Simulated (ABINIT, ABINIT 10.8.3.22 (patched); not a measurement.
## How the form of the self-energy moves the gap of LiCl (Fm-3m)

Wanted: the gap of LiCl (Fm-3m) under several approximations, with cost.

Main program and level: ABINIT 10.8.3.22 (patched build); LDA and many-body steps on it, plane waves.

This is a report of a sequence of runs, with most program output left out.

The database entry behind the starting cell differs from later determinations by our own check (0.1 to 0.3 % short, probably kX units), so it need not match the best structure at ambient conditions.

### 1. Starting point

The structure is cubic, space group Fm-3m (No. 225). The conventional cell has a = 5.130 Å, b = 5.130 Å, c = 5.130 Å, α = 90.00°, β = 90.00°, γ = 90.00°. Li has 6 Cl at 2.56 Å nearest. Cl has 6 Li at 2.56 Å nearest. Farther neighbours and most contacts between anions are not listed.

Structure file:

```cif
data_structure
_symmetry_space_group_name_H-M 'P 1'
_symmetry_Int_Tables_number 1
_cell_length_a 3.6271
_cell_length_b 3.6271
_cell_length_c 3.6271
_cell_angle_alpha 60.000
_cell_angle_beta 60.000
_cell_angle_gamma 60.000
_cell_volume 33.74
loop_
_atom_site_label
_atom_site_type_symbol
_atom_site_fract_x
_atom_site_fract_y
_atom_site_fract_z
_atom_site_occupancy
Li1 Li 0.00000 0.00000 0.00000 1
Cl2 Cl 0.50000 0.50000 0.50000 1
```

The cell and positions come from the Crystallography Open Database and are kept as given unless a step says otherwise.

### 2. Empty states on the mesh, 4×4×4 mesh, 83 bands

This step: ABINIT 10.8.3.22 (patched build); DFT, LDA, plane waves, norm-conserving pseudopotentials.

The sums over transitions need many empty states on a uniform mesh; this step solves for them.

File run.abi:

```
acell 3*1.0 Angstrom
rprim 
  0.000000000000 2.564770000000 2.564770000000
  2.564770000000 0.000000000000 2.564770000000
  2.564770000000 2.564770000000 -0.000000000000
ntypat 2
znucl 3 17
natom 2
typat 1 2
xred 
  0.000000000000 0.000000000000 0.000000000000
  0.500000000000 0.500000000000 0.500000000000
pp_dirpath "pseudos"
pseudos "Li.upf, Cl.upf"
ecut 33
ngkpt 4 4 4
nshiftk 1
shiftk 0 0 0
kptopt 1
chksymbreak 0
iscf -2
irdden 1
istwfk *1
nband 83
nbdbuf 6
tolwfr 1e-09
nstep 60
prtvol 0
indata_prefix "in"
outdata_prefix "out"
tmpdata_prefix "tmp"
```

On the command line:

```bash
$ abinit run.abi > log
```

Wall time 21 s (1 MPI rank of Arm Neoverse V2, shared host); peak memory 0.08 GiB.

Numbers from this step:

* gap: 5.989 eV
* k of the valence top: 0, 0, 0
* k of the conduction bottom: 0, 0, 0
* least direct gap: 5.989 eV
* k points computed: 8
* lowest point of the top converged band, above the valence top: 88.9358 eV

On this mesh the gap is 5.989 eV.

The density comes from a self-consistent run that is not shown.

### 3. Screening, 4×4×4 mesh, 77 bands, screening to 152.4 eV

The RPA dielectric matrix is built and inverted for each q.

This step: RPA screening on LDA, plane waves, norm-conserving pseudopotentials.

Changes to run.abi since step 2:

```diff
@@ -20,10 +20,11 @@
 chksymbreak 0
-iscf -2
-irdden 1
 istwfk *1
-nband 83
-nbdbuf 6
-tolwfr 1e-09
-nstep 60
-prtvol 0
+occopt 1
+irdwfk 1
+optdriver 3
+nband 77
+ecuteps 5.6
+inclvkb 2
+awtr 1
+symchi 1
 indata_prefix "in"
```

On the command line:

```bash
$ abinit run.abi > log
```

It took 13 s on 1 MPI rank; peak memory 0.23 GiB.

This step gave:

| Item | Value |
| --- | --- |
| ε∞ with local fields, on this mesh, along the program's q direction | 2.997 |
| the same without local fields | 3.512 |
| plasma frequency | 20.21 eV |
| plane waves in the screening matrix | 137 |

Local fields lower ε∞ by 15 %. On a Γ-centred mesh this coarse the value itself is usually too large, while a short band sum pulls it down.

### 4. G0W0, Godby-Needs plasmon pole

The self-energy is evaluated for the states that the input lists, and the levels follow from it, in one-shot runs by the linearised quasiparticle equation.

This step: G0W0 on LDA, plane waves, norm-conserving pseudopotentials.

Changes to run.abi since step 3:

```diff
@@ -23,8 +23,15 @@
 irdwfk 1
-optdriver 3
+optdriver 4
 nband 77
+gwcalctyp 0
+ecutsigx 33
+symsigma 1
+nkptgw 1
+kptgw 
+  0.0000000000 0.0000000000 0.0000000000
+bdgw 
+  3 9
 ecuteps 5.6
-inclvkb 2
-awtr 1
-symchi 1
+irdscr 1
+ppmodel 1
 indata_prefix "in"
```

On the command line:

```bash
$ abinit run.abi > log
```

The job ended after 4.8 s (1 MPI rank; peak memory 0.24 GiB).

This step gave:

```
G0W0 gap on the points computed              : 8.895 eV
starting gap on the mesh                     : 5.989 eV
k of the valence top                         : 0, 0, 0
k of the conduction bottom                   : 0, 0, 0
Z at the valence top                         : 0.801
Z at the conduction bottom                   : 0.842
least direct G0W0 gap on the computed points : 8.895 eV
```

The gap on the mesh goes from 5.99 eV to 8.89 eV, a correction of +2.91 eV.

### 5. G0W0, Hybertsen-Louie plasmon pole

Changes to run.abi since step 4:

```diff
@@ -35,3 +35,3 @@
 irdscr 1
-ppmodel 1
+ppmodel 2
 indata_prefix "in"
```

On the command line:

```bash
$ abinit run.abi > log
```

It took 4.7 s on 1 MPI rank; peak memory 0.24 GiB.

Numbers from this step:

| Quantity | Value |
| --- | --- |
| G0W0 gap on the points computed | 9.095 eV |
| starting gap on the mesh | 5.989 eV |
| k of the valence top | 0, 0, 0 |
| k of the conduction bottom | 0, 0, 0 |
| Z at the valence top | 0.836 |
| Z at the conduction bottom | 0.871 |
| least direct G0W0 gap on the computed points | 9.095 eV |

Against G0W0 in ABINIT (4×4×4 mesh, 77 bands, screening to 152.4 eV, Godby-Needs plasmon pole), the gap moves by +0.200 eV.

### 6. G0W0, von der Linden-Horsch plasmon pole

Changes to run.abi since step 5:

```diff
@@ -35,3 +35,3 @@
 irdscr 1
-ppmodel 2
+ppmodel 3
 indata_prefix "in"
```

On the command line:

```bash
$ abinit run.abi > log
```

Elapsed: 2.9 s, on 1 MPI rank; peak memory 0.24 GiB.

This step gave:

```
G0W0 gap on the points computed              : 9.074 eV
starting gap on the mesh                     : 5.989 eV
k of the valence top                         : 0, 0, 0
k of the conduction bottom                   : 0, 0, 0
least direct G0W0 gap on the computed points : 9.074 eV
```

Against G0W0 in ABINIT (4×4×4 mesh, 77 bands, screening to 152.4 eV, Godby-Needs plasmon pole), the gap moves by +0.179 eV.

### 7. G0W0, Engel-Farid plasmon pole

Changes to run.abi since step 6:

```diff
@@ -35,3 +35,3 @@
 irdscr 1
-ppmodel 3
+ppmodel 4
 indata_prefix "in"
```

On the command line:

```bash
$ abinit run.abi > log
```

Elapsed: 2.7 s, on 1 MPI rank; peak memory 0.24 GiB.

Numbers from this step:

| Item | Value |
| --- | --- |
| G0W0 gap on the points computed | 9.019 eV |
| starting gap on the mesh | 5.989 eV |
| k of the valence top | 0, 0, 0 |
| k of the conduction bottom | 0, 0, 0 |
| least direct G0W0 gap on the computed points | 9.019 eV |

Against G0W0 in ABINIT (4×4×4 mesh, 77 bands, screening to 152.4 eV, Godby-Needs plasmon pole), the gap moves by +0.124 eV.

### 8. One-shot SEX

This step: one-shot SEX on LDA, plane waves, norm-conserving pseudopotentials.

Changes to run.abi since step 7:

```diff
@@ -25,3 +25,3 @@
 nband 77
-gwcalctyp 0
+gwcalctyp 6
 ecutsigx 33
@@ -35,3 +35,2 @@
 irdscr 1
-ppmodel 4
 indata_prefix "in"
```

On the command line:

```bash
$ abinit run.abi > log
```

Wall time 1.4 s (1 MPI rank); peak memory 0.14 GiB.

This step gave:

```
quasiparticle gap on the points computed              : 7.201 eV
starting gap on the mesh                              : 5.989 eV
k of the valence top                                  : 0, 0, 0
k of the conduction bottom                            : 0, 0, 0
least direct quasiparticle gap on the computed points : 7.201 eV
```

Against G0W0 in ABINIT (4×4×4 mesh, 77 bands, screening to 152.4 eV, Godby-Needs plasmon pole), the gap moves by −1.694 eV.

### 9. One-shot COHSEX

This step: one-shot COHSEX on LDA, plane waves, norm-conserving pseudopotentials.

Changes to run.abi since step 8:

```diff
@@ -25,3 +25,3 @@
 nband 77
-gwcalctyp 6
+gwcalctyp 7
 ecutsigx 33
```

On the command line:

```bash
$ abinit run.abi > log
```

The job ended after 1.4 s (1 MPI rank; peak memory 0.14 GiB).

This step gave:

| Property | Result |
| --- | --- |
| quasiparticle gap on the points computed | 10.48 eV |
| starting gap on the mesh | 5.989 eV |
| k of the valence top | 0, 0, 0 |
| k of the conduction bottom | 0, 0, 0 |
| least direct quasiparticle gap on the computed points | 10.48 eV |

Against G0W0 in ABINIT (4×4×4 mesh, 77 bands, screening to 152.4 eV, Godby-Needs plasmon pole), the gap moves by +1.585 eV.

### 10. One-shot Hartree-Fock

This step: one-shot Hartree-Fock on LDA, plane waves, norm-conserving pseudopotentials.

Changes to run.abi since step 9:

```diff
@@ -24,4 +24,4 @@
 optdriver 4
-nband 77
-gwcalctyp 7
+nband 9
+gwcalctyp 5
 ecutsigx 33
@@ -33,4 +33,4 @@
   3 9
-ecuteps 5.6
-irdscr 1
+ixc_sigma 40
+fftgw 31
 indata_prefix "in"
```

On the command line:

```bash
$ abinit run.abi > log
```

Elapsed: 1.3 s, on 1 MPI rank; peak memory 0.12 GiB.

This step gave:

```
quasiparticle gap on the points computed              : 15.26 eV
starting gap on the mesh                              : 5.989 eV
k of the valence top                                  : 0, 0, 0
k of the conduction bottom                            : 0, 0, 0
least direct quasiparticle gap on the computed points : 15.26 eV
```

Against G0W0 in ABINIT (4×4×4 mesh, 77 bands, screening to 152.4 eV, Godby-Needs plasmon pole), the gap moves by +6.369 eV.

### 11. Screening, 4×4×4 mesh, 77 bands, screening to 152.4 eV

This step: RPA screening on LDA, plane waves, norm-conserving pseudopotentials.

Changes to run.abi since step 10:

```diff
@@ -23,14 +23,14 @@
 irdwfk 1
-optdriver 4
-nband 9
-gwcalctyp 5
-ecutsigx 33
-symsigma 1
-nkptgw 1
-kptgw 
-  0.0000000000 0.0000000000 0.0000000000
-bdgw 
-  3 9
-ixc_sigma 40
-fftgw 31
+optdriver 3
+nband 77
+ecuteps 5.6
+inclvkb 2
+awtr 1
+symchi 1
+gwcalctyp 2
+nfreqre 16
+freqremax 40 eV
+nfreqim 8
+spmeth 1
+nomegasf 120
 indata_prefix "in"
```

On the command line:

```bash
$ abinit run.abi > log
```

The job ended after 22 s (1 MPI rank; peak memory 0.27 GiB).

Numbers from this step:

- ε∞ with local fields, on this mesh, along the program's q direction: 3.006
- the same without local fields: 3.524
- plasma frequency: 20.21 eV
- plane waves in the screening matrix: 137

### 12. G0W0, contour deformation

This step: G0W0 on LDA, plane waves, norm-conserving pseudopotentials.

Changes to run.abi since step 11:

```diff
@@ -23,14 +23,14 @@
 irdwfk 1
-optdriver 3
+optdriver 4
 nband 77
+gwcalctyp 2
+ecutsigx 33
+symsigma 1
+nkptgw 1
+kptgw 
+  0.0000000000 0.0000000000 0.0000000000
+bdgw 
+  3 9
 ecuteps 5.6
-inclvkb 2
-awtr 1
-symchi 1
-gwcalctyp 2
-nfreqre 16
-freqremax 40 eV
-nfreqim 8
-spmeth 1
-nomegasf 120
+irdscr 1
 indata_prefix "in"
```

On the command line:

```bash
$ abinit run.abi > log
```

The job ended after 3.4 s (1 MPI rank; peak memory 0.29 GiB).

Numbers from this step:

- G0W0 gap on the points computed: 8.884 eV
- starting gap on the mesh: 5.989 eV
- k of the valence top: 0, 0, 0
- k of the conduction bottom: 0, 0, 0
- least direct G0W0 gap on the computed points: 8.884 eV

Against G0W0 in ABINIT (4×4×4 mesh, 77 bands, screening to 152.4 eV, Godby-Needs plasmon pole), the gap moves by −0.011 eV.

### 13. Screening, 4×4×4 mesh, 77 bands, screening to 152.4 eV

This step: RPA screening on LDA, plane waves, norm-conserving pseudopotentials.

Changes to run.abi since step 12:

```diff
@@ -23,14 +23,11 @@
 irdwfk 1
-optdriver 4
+optdriver 3
 nband 77
-gwcalctyp 2
-ecutsigx 33
-symsigma 1
-nkptgw 1
-kptgw 
-  0.0000000000 0.0000000000 0.0000000000
-bdgw 
-  3 9
 ecuteps 5.6
-irdscr 1
+inclvkb 2
+awtr 1
+symchi 1
+gwcalctyp 1
+nfreqre 0
+nfreqim 16
 indata_prefix "in"
```

On the command line:

```bash
$ abinit run.abi > log
```

It took 31 s on 1 MPI rank; peak memory 0.24 GiB.

This step gave:

| Item | Value |
| --- | --- |
| ε∞ with local fields, on this mesh, along the program's q direction | 2.997 |
| the same without local fields | 3.512 |
| plasma frequency | 20.21 eV |
| plane waves in the screening matrix | 137 |

### 14. G0W0, analytic continuation

This step: G0W0 on LDA, plane waves, norm-conserving pseudopotentials.

Changes to run.abi since step 13:

```diff
@@ -23,11 +23,16 @@
 irdwfk 1
-optdriver 3
+optdriver 4
 nband 77
+gwcalctyp 1
+ecutsigx 33
+symsigma 1
+nkptgw 1
+kptgw 
+  0.0000000000 0.0000000000 0.0000000000
+bdgw 
+  3 9
 ecuteps 5.6
-inclvkb 2
-awtr 1
-symchi 1
-gwcalctyp 1
-nfreqre 0
-nfreqim 16
+irdscr 1
+nomegasi 12
+omegasimax 25 eV
 indata_prefix "in"
```

On the command line:

```bash
$ abinit run.abi > log
```

It took 3.7 s on 1 MPI rank; peak memory 0.28 GiB.

Numbers from this step:

```yaml
g0w0_gap_on_the_points_computed: 8.825 eV
starting_gap_on_the_mesh: 5.989 eV
k_of_the_valence_top: 0, 0, 0
k_of_the_conduction_bottom: 0, 0, 0
least_direct_g0w0_gap_on_the_computed_points: 8.825 eV
```

Against G0W0 in ABINIT (4×4×4 mesh, 77 bands, screening to 152.4 eV, Godby-Needs plasmon pole), the gap moves by −0.070 eV.

### 15. The runs together

Times are wall times on 1 MPI rank of Arm Neoverse V2, shared host, good to a factor of about two. A run's time includes the screening step that it read.

| run | mesh | bands | screening cutoff (eV) | DFT gap (eV) | gap on the mesh (eV) | direct (eV) | ε∞ used | time |
| --- | --- | --- | --- | --- | --- | --- | --- | --- |
| G0W0, Godby-Needs plasmon pole | 4×4×4 | 77 | 152.4 | 5.989 | 8.895 | 8.895 | 3.00 | 18 s |
| G0W0, Hybertsen-Louie plasmon pole | 4×4×4 | 77 | 152.4 | 5.989 | 9.095 | 9.095 | 3.00 | 18 s |
| G0W0, von der Linden-Horsch plasmon pole | 4×4×4 | 77 | 152.4 | 5.989 | 9.074 | 9.074 | 3.00 | 16 s |
| G0W0, Engel-Farid plasmon pole | 4×4×4 | 77 | 152.4 | 5.989 | 9.019 | 9.019 | 3.00 | 16 s |
| one-shot SEX | 4×4×4 | 77 | 152.4 | 5.989 | 7.201 | 7.201 | 3.00 | 15 s |
| one-shot COHSEX | 4×4×4 | 77 | 152.4 | 5.989 | 10.480 | 10.480 | 3.00 | 15 s |
| one-shot Hartree-Fock | 4×4×4 | - | - | 5.989 | 15.264 | 15.264 | - | 1.3 s |
| G0W0, contour deformation | 4×4×4 | 77 | 152.4 | 5.989 | 8.884 | 8.884 | 3.01 | 25 s |
| G0W0, analytic continuation | 4×4×4 | 77 | 152.4 | 5.989 | 8.825 | 8.825 | 3.00 | 34 s |

### 16. Outcome

- G0W0, Godby-Needs plasmon pole: 8.895 eV
- G0W0, Hybertsen-Louie plasmon pole: 9.095 eV
- G0W0, von der Linden-Horsch plasmon pole: 9.074 eV
- G0W0, Engel-Farid plasmon pole: 9.019 eV
- one-shot SEX: 7.201 eV
- one-shot COHSEX: 10.480 eV
- one-shot Hartree-Fock: 15.264 eV
- G0W0, contour deformation: 8.884 eV
- G0W0, analytic continuation: 8.825 eV
- known limits: not at the basis limit; coarse k mesh

G0W0, Hybertsen-Louie plasmon pole: +0.200 eV against G0W0, Godby-Needs plasmon pole. G0W0, von der Linden-Horsch plasmon pole: +0.179 eV against G0W0, Godby-Needs plasmon pole. G0W0, Engel-Farid plasmon pole: +0.124 eV against G0W0, Godby-Needs plasmon pole. One-shot SEX: −1.694 eV against G0W0, Godby-Needs plasmon pole. One-shot COHSEX: +1.585 eV against G0W0, Godby-Needs plasmon pole. One-shot Hartree-Fock: +6.369 eV against G0W0, Godby-Needs plasmon pole. G0W0, contour deformation: −0.011 eV against G0W0, Godby-Needs plasmon pole. G0W0, analytic continuation: −0.070 eV against G0W0, Godby-Needs plasmon pole. Bare exchange alone opens the gap to 15.26 eV; against G0W0, correlation takes back 6.37 eV. Static COHSEX lies above G0W0: it lacks the factor Z and overstates the Coulomb hole of the filled states. Bands and cutoff are finite, so the gap is not at the basis limit. The miss can reach some tenths of an eV and take either sign; the mesh is an error of its own. In the G0W0 runs levels were corrected at 1 k point alone, so a gap called «on the mesh» is the least over those, and an edge elsewhere would be missed. The 4×4×4 mesh is coarse for this cell, which bears on the long-range parts of exchange and screening.

[Paths, hosts, dates, memory and timing lines, banners, echoed tables and standing remarks are left out of the program output.]

[Logs are printed without paths, hosts, clocks, repeated set-up lines and the standing remarks that a program may print on its own settings, such as how far it seeks lower states.]

[Runs of the session that timed out or met a known fault of the program may be left out.]

[Hosts, paths, dates, database ids (printed as entryN), source tags and the programs' standing remarks are cut or masked in the printed files.]

[G0W0 gaps are taken among the corrected bands and points alone; a level outside them can change the order at an edge.]

[Where the unnamed code stands beside ABINIT at settings called matched, ABINIT's density can come from a denser mesh and the files from another edition; pairs whose starting gaps differed by over 0.03 eV were left out, so agreement reads better than it is.]
